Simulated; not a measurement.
**Phonons of CuCl (F-43m) against volume**

Aim: how the phonons of CuCl (F-43m) shift with volume, and the thermal expansion that follows.

Calculated with an electronic-structure code; DFT LDA, scalar-relativistic, plane waves, PAW; PAW set soft_1.

This is a report of a sequence of runs, with most program output left out.

## Step 1: Set-up

Symmetry: F-43m, No. 216, cubic system. Conventional cell: a = 5.207 Å, b = 5.207 Å, c = 5.207 Å, α = 90.00°, β = 90.00°, γ = 90.00°. Nearest to Cu lie 4 Cl at 2.25 Å. Nearest to Cl lie 4 Cu at 2.25 Å. Farther neighbours and most contacts between anions are not listed.

## Step 2: The dispersion

The cell comes from relaxations at this level that are not shown. Stability and thermal properties need the whole zone. Linear response on a 3×3×3 q mesh gives force constants as far as a supercell of that size would, and the tensors from the zone-centre run are typed in so that the long-range dipole term is interpolated apart.

Input file input.yaml:

```yaml
crystal:
  lattice:
    - [1.841041817, 1.0629259886, 3.0061533663]
    - [-1.841041817, 1.0629259886, 3.0061533663]
    - [0.0, -2.1258519772, 3.0061533663]
  atoms:
    - { symbol: Cu, position: [0.9914895357, 0.9914895357, 0.9914895357] }
    - { symbol: Cl, position: [0.2415104643, 0.2415104643, 0.2415104643] }
kpoints:
  mp_grid: { grid: [9, 9, 9] }
hamiltonian:
  xc: lda
  pseudopotentials: { kind: paw, paw: { folder: soft_1 }, xc_functional: pbe }
scf:
  occupations: { method: fixed }
output:
  eigenvalues: true
phonons:
  method: dfpt
  qmesh: [3, 3, 3]
  temperatures: { t_max: 1000, t_step: 50 }
  qpath:
    path:
      - [[0.0, 0.0, 0.0], [0.5, 0.49997169, -2.831e-05], [0.62499292, 0.62495753, 0.24996461]]
      - [[0.74997877, 0.3749363, 0.37495753], [0.0, 0.0, 0.0], [0.49998584, 0.49995753, 0.49997169], [0.74998584, 0.49994338, 0.24995753], [0.5, 0.49997169, -2.831e-05]]
    npoints: 10
  non_analytic_term:
    high_frequency_dielectric_tensor: [[5.6064, 0.0, 0.0], [0.0, 5.6064, 0.0], [0.0, 0.0, 5.6049]]
    born_effective_charges:
      - { species: Cu, tensor: [[1.0044, 0.0, 0.0], [0.0, 1.0044, 0.0], [0.0, 0.0, 1.0045]] }
      - { species: Cl, tensor: [[-1.0044, 0.0, 0.0], [0.0, -1.0044, 0.0], [0.0, 0.0, -1.0045]] }
    source: "zone-centre run at this cell"
```

On the command line:

```sh
$ dft run input.yaml --threads 4 --pin off --max-ram 10240MiB --backend cpu --events-out ev --progress --plain --runs-dir out
```

Elapsed: 98 s, on 4 threads of Intel Xeon 6975P-C (Granite Rapids), shared host; peak memory 1.2 GiB; 5.9 min of CPU time.

This step gave:

```
gap on the k-mesh                                          : 0.6391 eV
volume per atom                                            : 17.65 Å³
sum-rule residual before enforcement                       : 9.37e-5 eV/Å²
lowest frequency on the path                               : 0 cm⁻¹
point group                                                : 3m
highest frequency on the path or at a solved wavevector    : 289.1 cm⁻¹
mean frequency                                             : 158.7 cm⁻¹
Debye temperature (second moment)                          : 343 K
logarithmic mean frequency                                 : 121.9 cm⁻¹
highest optical mode at the zone centre (no LO-TO term)    : 190.2 cm⁻¹
lowest optical zone-centre mode                            : 190.1 cm⁻¹
lowest mode on the q mesh (acoustic modes at Γ apart)      : 34.45 cm⁻¹
zero-point energy per atom                                 : 29.52 meV
heat capacity at 300 K                                     : 23.42 J/(mol atoms K)
vibrational entropy at 300 K                               : 39.09 J/(mol atoms K)
edges of the widest gap between branches, on path and mesh : 136.2, 190.1 cm⁻¹
```

Frequencies (cm⁻¹) solved at each irreducible wavevector; negative means imaginary. Frequencies by wavevector, by row:

```csv
q in reciprocal lattice units,star,mode 1,mode 2,mode 3,mode 4,mode 5,mode 6
0 0 0,1,0,0,0,190.1,190.2,190.2
0 0 0.3333,6,34.5,34.5,113.5,217.3,217.4,269.9
0 0.3333 0.3333,6,44.6,44.6,124.2,243.7,243.8,260.4
0 0.3333 -0.3333,6,43.3,57,131.8,242.1,264,273.8
0.3333 0.3333 0.3333,2,34.5,34.5,113.5,217.4,217.4,269.9
0.3333 0.3333 -0.3333,6,43.3,57,131.8,242.1,264,273.8
```

Symmetry leaves 6 wavevectors to solve. The lowest mode among them, the acoustic zeros apart, lies at q = (0.333, 0.333, 0.333) and is real, 34.5 cm⁻¹.

## Step 3: Relaxing at another volume, volume ratio 0.97

The volume is scaled by 0.97 and held, while shape and atoms relax as far as symmetry allows. The modes can then be followed against volume.

input.yaml, the sections that differ from step 2:

```yaml
crystal:
  lattice:
    - [1.8224441635, 1.0521886284, 2.9757861045]
    - [-1.8224441635, 1.0521886284, 2.9757861045]
    - [0.0, -2.1043772567, 2.9757861046]
  atoms:
    - { symbol: Cu, position: [0.9914895357, 0.9914895357, 0.9914895357] }
    - { symbol: Cl, position: [0.2415104643, 0.2415104643, 0.2415104643] }
output:
  forces: true
  stress: true
  eigenvalues: true
relax:
  adjacent_minimum: "off"
  f_tol: 0.001
  max_steps: 60
  cell: { stress_tol: 0.01, fix: [volume] }
# kpoints, hamiltonian, scf: as in step 2
# phonons: removed
```

It took 2.2 s on 4 threads; peak memory 0.43 GiB.

Little changed from the start: no atom moved by 0.005 Å and no cell edge by 0.1 %.

Numbers from this step:

```
pressure           : 2.450 GPa
gap on the k-mesh  : 0.7124 eV
volume per atom    : 17.12 Å³
direct gap on mesh : 0.7124 eV
```

## Step 4: Phonons at the other volume, volume ratio 0.97

The phonons are repeated at this volume on the same k and q meshes.

input.yaml, the sections that differ from step 3:

```yaml
output:
  eigenvalues: true
phonons:
  method: dfpt
  dielectric: true
  rigid_motions: translations
  qmesh: [3, 3, 3]
  temperatures: { t_max: 1000, t_step: 50 }
  qpath:
    path:
      - [[0.0, 0.0, 0.0], [0.5, 0.49997169, -2.831e-05], [0.62499292, 0.62495753, 0.24996461]]
      - [[0.74997877, 0.3749363, 0.37495753], [0.0, 0.0, 0.0], [0.49998584, 0.49995753, 0.49997169], [0.74998584, 0.49994338, 0.24995753], [0.5, 0.49997169, -2.831e-05]]
    npoints: 10
# crystal, kpoints, hamiltonian, scf: as in step 3
# relax: removed
```

Wall time 1.7 min (4 threads); peak memory 1.7 GiB.

Numbers from this step:

| Item | Value |
| --- | --- |
| sum-rule residual before enforcement | 4.90e-4 eV/Å² |
| miss of the charge sum rule | 8.78e-5 e |
| estimated error of the dielectric tensor | 0.02134 |
| estimated error of the Born charges | 0.01952 e |
| highest frequency on the path or at a solved wavevector | 305.7 cm⁻¹ |
| mean frequency | 167.4 cm⁻¹ |
| Debye temperature (second moment) | 366 K |
| logarithmic mean frequency | 122.8 cm⁻¹ |
| highest optical mode at the zone centre (no LO-TO term) | 209.4 cm⁻¹ |
| lowest optical zone-centre mode | 209.3 cm⁻¹ |
| mean high-frequency dielectric constant | 5.586 |
| largest Born charge (third of the trace) | 0.9596 e |
| mean static dielectric constant | 6.913 |
| top of the zone-centre spectrum with the field | 232.9 cm⁻¹ |
| lowest mode on the q mesh (acoustic modes at Γ apart) | 29.57 cm⁻¹ |
| zero-point energy per atom | 31.14 meV |

Frequencies (cm⁻¹) solved at each irreducible wavevector; negative means imaginary. Frequencies by wavevector, by row:

```csv
q in reciprocal lattice units,star,mode 1,mode 2,mode 3,mode 4,mode 5,mode 6
0 0 0,1,0,0,0,209.3,209.4,209.4
0 0 0.3333,6,29.6,29.6,119,236.4,236.4,286.3
0 0.3333 0.3333,6,38.7,38.7,132.7,262.7,262.8,275.4
0 0.3333 -0.3333,6,37.3,55,140.6,261,279.3,292.2
0.3333 0.3333 0.3333,2,29.6,29.6,119,236.4,236.4,286.3
0.3333 0.3333 -0.3333,6,37.3,55,140.6,261.1,279.2,292.2
```

The highest optical mode at the zone centre (no LO-TO term) is 209.4 cm⁻¹, +19.2 cm⁻¹ against the base run.

## Step 5: Relaxing at another volume, volume ratio 1.03

The volume is scaled by 1.03 and held, while shape and atoms relax as far as symmetry allows. The modes can then be followed against volume.

input.yaml, the sections that differ from step 4:

```yaml
crystal:
  lattice:
    - [1.8592711393, 1.0734506928, 3.0359191968]
    - [-1.8592711393, 1.0734506928, 3.0359191968]
    - [0.0, -2.1469013856, 3.0359191968]
  atoms:
    - { symbol: Cu, position: [0.9914895357, 0.9914895357, 0.9914895357] }
    - { symbol: Cl, position: [0.2415104643, 0.2415104643, 0.2415104643] }
output:
  forces: true
  stress: true
  eigenvalues: true
relax:
  adjacent_minimum: "off"
  f_tol: 0.001
  max_steps: 60
  cell: { stress_tol: 0.01, fix: [volume] }
# kpoints, hamiltonian, scf: as in step 4
# phonons: removed
```

Run time: 1.7 s. Hardware: 4 threads; peak memory 0.44 GiB; 6 s of CPU time.

Little changed from the start: no atom moved by 0.005 Å and no cell edge by 0.1 %.

This step gave:

```
pressure           : -2.040 GPa
gap on the k-mesh  : 0.5716 eV
volume per atom    : 18.18 Å³
direct gap on mesh : 0.5716 eV
```

## Step 6: Phonons at the other volume, volume ratio 1.03

input.yaml, the sections that differ from step 5:

```yaml
output:
  eigenvalues: true
phonons:
  method: dfpt
  dielectric: true
  rigid_motions: translations
  qmesh: [3, 3, 3]
  temperatures: { t_max: 1000, t_step: 50 }
  qpath:
    path:
      - [[0.0, 0.0, 0.0], [0.5, 0.49997169, -2.831e-05], [0.62499292, 0.62495753, 0.24996461]]
      - [[0.74997877, 0.3749363, 0.37495753], [0.0, 0.0, 0.0], [0.49998584, 0.49995753, 0.49997169], [0.74998584, 0.49994338, 0.24995753], [0.5, 0.49997169, -2.831e-05]]
    npoints: 10
# crystal, kpoints, hamiltonian, scf: as in step 5
# relax: removed
```

The job ended after 1.8 min (4 threads; peak memory 1.7 GiB).

This step gave:

* sum-rule residual before enforcement: 1.06e-4 eV/Å²
* miss of the charge sum rule: 5.36e-4 e
* estimated error of the dielectric tensor: 0.03172
* estimated error of the Born charges: 0.02001 e
* highest frequency on the path or at a solved wavevector: 273.6 cm⁻¹
* mean frequency: 150.1 cm⁻¹
* Debye temperature (second moment): 321 K
* logarithmic mean frequency: 119 cm⁻¹
* highest optical mode at the zone centre (no LO-TO term): 171.5 cm⁻¹
* lowest optical zone-centre mode: 171.5 cm⁻¹
* mean high-frequency dielectric constant: 5.643
* largest Born charge (third of the trace): 1.047 e
* mean static dielectric constant: 7.860
* top of the zone-centre spectrum with the field: 202.5 cm⁻¹
* lowest mode on the q mesh (acoustic modes at Γ apart): 37.73 cm⁻¹
* zero-point energy per atom: 27.91 meV

Frequencies (cm⁻¹) solved at each irreducible wavevector; negative means imaginary. Frequencies by wavevector, by row:

| q in reciprocal lattice units | star | mode 1 | mode 2 | mode 3 | mode 4 | mode 5 | mode 6 |
| --- | --- | --- | --- | --- | --- | --- | --- |
| 0 0 0 | 1 | 0 | 0 | 0 | 171.5 | 171.5 | 171.5 |
| 0 0 0.3333 | 6 | 37.7 | 37.7 | 108.3 | 199.1 | 199.1 | 254.7 |
| 0 0.3333 0.3333 | 6 | 48.3 | 48.3 | 116.3 | 225.8 | 225.8 | 246.4 |
| 0 0.3333 -0.3333 | 6 | 47 | 57.6 | 123.7 | 224.1 | 249.3 | 257 |
| 0.3333 0.3333 0.3333 | 2 | 37.7 | 37.7 | 108.2 | 199.1 | 199.1 | 254.7 |
| 0.3333 0.3333 -0.3333 | 6 | 47 | 57.6 | 123.7 | 224.2 | 249.3 | 257 |

The highest optical mode at the zone centre (no LO-TO term) is 171.5 cm⁻¹, -18.7 cm⁻¹ against the base run.

The log warns of the k mesh: “the force constants stand on the 9×9×9 k-mesh, whose period is 13.82 times the interband length at k = (0.0000, 0.0000, 0.0000), direct gap 0.572 eV, under 14: take them and everything formed from them as unconverged”.

## Step 7: Grüneisen parameters

The Grüneisen parameter of a mode is minus the logarithmic change of its frequency with volume, −d ln ω / d ln V; weighted by heat capacity it gives the expansion.

Numbers from this step:

```yaml
bulk_modulus: 74.8 GPa
```

The phonon branches at the labelled points (cm⁻¹):

```
    point  branch 1  branch 2  branch 3  branch 4  branch 5  branch 6
        Γ         0         0         0       190       190       217
  halfway        38        38       107       227       228       244
        X        50        50       136       259       259       279
  halfway        49        52       136       256       262       277
        U        46        55       134       249       268       272
jump to K        46        55       134       249       268       272
  halfway        27        53       106       213       230       256
        Γ         0         0         0       190       190       217
  halfway        28        28       100       209       209       251
        L        40        40       122       225       225       289
  halfway        41        55       128       238       246       282
        W        41        60       136       258       265       270
  halfway        46        56       136       259       261       275
        X        50        50       136       259       259       279
```

The same for volume x 0.97:

| point | branch 1 | branch 2 | branch 3 | branch 4 | branch 5 | branch 6 |
| --- | --- | --- | --- | --- | --- | --- |
| Γ | 0 | 0 | 0 | 209 | 209 | 233 |
| X | 44 | 44 | 146 | 278 | 278 | 294 |
| U | 40 | 52 | 144 | 268 | 283 | 291 |
| K | 40 | 52 | 144 | 268 | 283 | 291 |
| Γ | 0 | 0 | 0 | 209 | 209 | 233 |
| L | 34 | 34 | 128 | 244 | 244 | 306 |
| W | 35 | 58 | 145 | 277 | 279 | 288 |
| X | 44 | 44 | 146 | 278 | 278 | 294 |

The same for volume x 1.03:

```csv
point,branch 1,branch 2,branch 3,branch 4,branch 5,branch 6
Γ,0,0,0,172,172,202
X,54,54,127,241,241,265
U,50,56,126,231,253,256
K,50,56,126,231,253,256
Γ,0,0,0,172,172,202
L,43,43,116,207,207,274
W,45,61,127,241,251,252
X,54,54,127,241,241,265
```

Mode Grueneisen parameter -dln(w)/dln(V), modes matched by rank; at Γ the acoustic branches take the value of a neighbouring point of the path. The mode Grüneisen parameters at the labelled points ():

```
    point  branch 1  branch 2  branch 3  branch 4  branch 5  branch 6
        Γ     -4.48     -4.48      1.92      3.32      3.33      2.34
  halfway     -4.03     -4.03      2.12      2.73      2.73      2.02
        X     -3.27     -3.27      2.26      2.37      2.36      1.72
  halfway     -3.37     -2.43      2.24      2.39      2.26      1.78
        U     -3.63     -1.16      2.20      2.47      1.89      2.12
jump to K     -3.63     -1.16      2.20      2.47      1.89      2.12
  halfway     -4.99     -1.24      1.78      2.91      2.61      2.06
        Γ     -5.51     -2.00      1.40      3.33      3.33      2.34
  halfway     -4.25     -4.25      1.43      2.99      2.99      2.08
        L     -3.89     -3.89      1.69      2.75      2.75      1.85
  halfway     -4.12     -0.98      2.02      2.57      2.28      1.93
        W     -4.39     -0.64      2.20      2.36      1.76      2.25
  halfway     -3.69     -1.71      2.23      2.37      2.21      1.84
        X     -3.27     -3.27      2.26      2.37      2.36      1.72
```

(dS/dlnV)/C_V. The thermodynamic Grueneisen parameter by temperature:

| temperature (K) | thermodynamic Grueneisen parameter |
| --- | --- |
| 50 | -1.78 |
| 100 | -0.346 |
| 150 | 0.12 |
| 200 | 0.299 |
| 250 | 0.384 |
| 300 | 0.43 |
| 350 | 0.459 |
| 400 | 0.477 |
| 450 | 0.489 |
| 500 | 0.498 |
| 550 | 0.505 |
| 600 | 0.511 |
| 650 | 0.514 |
| 700 | 0.518 |
| 750 | 0.52 |
| 800 | 0.522 |
| 850 | 0.524 |
| 900 | 0.526 |
| 950 | 0.526 |
| 1000 | 0.527 |

Gamma C_V/(B V) at the static volume. The volume expansion by temperature:

```
temperature (K)  volume expansion (1e-6/K)
             50                      -21.2
            100                      -6.98
            150                          3
            200                       8.17
            250                         11
            300                       12.7
            350                       13.7
            400                       14.4
            450                       14.9
            500                       15.3
            550                       15.6
            600                       15.8
            650                       15.9
            700                       16.1
            750                       16.1
            800                       16.2
            850                       16.3
            900                       16.4
            950                       16.4
           1000                       16.4
```

## Step 8: Results

```
bulk modulus                               : 74.8 GPa
gap deformation potential                  : -2.35 eV
thermodynamic Grüneisen parameter at 300 K : 0.43
volume expansion at 300 K, estimated       : 12.68 × 10⁻⁶ K⁻¹
```

In words: By this estimate the volume grows by 12.7 × 10⁻⁶ per kelvin at 300 K. Without the field, the highest optical mode at Γ goes from 209 to 172 cm⁻¹ as the cell grows, a Grüneisen parameter of 3.32. Mode parameters on the path run from -5.5 to 3.3, with a median of 2.0. Modes with negative values stiffen as the cell grows and pull against the expansion. Branches are matched by rank, so values near crossings are rough. The expansion is the Grüneisen estimate at the static volume, with the static bulk modulus. With the field response the log warns that the k mesh is coarse for the force constants too, so the frequencies may not be converged. The relaxed cell left the space group of the starting entry, even within 0.1 Å, so it may not be the phase that the entry, or a measurement on it, describes. The program warns that the interpolation holds no quadrupole term, so branches close to Γ can be off in this crystal. In at least one run the field response is not settled by the k meshes in reach, so its dielectric tensor, Born charges and longitudinal modes are rough. The PAW files were made for PBE and serve the other functionals too.

[Logs are printed without paths, hosts, clocks, repeated set-up lines and the standing remarks that a program may print on its own settings, such as how far it seeks lower states.]

[Hosts, paths, dates, database ids (printed as entryN), source tags and the programs' standing remarks are cut or masked in the printed files.]
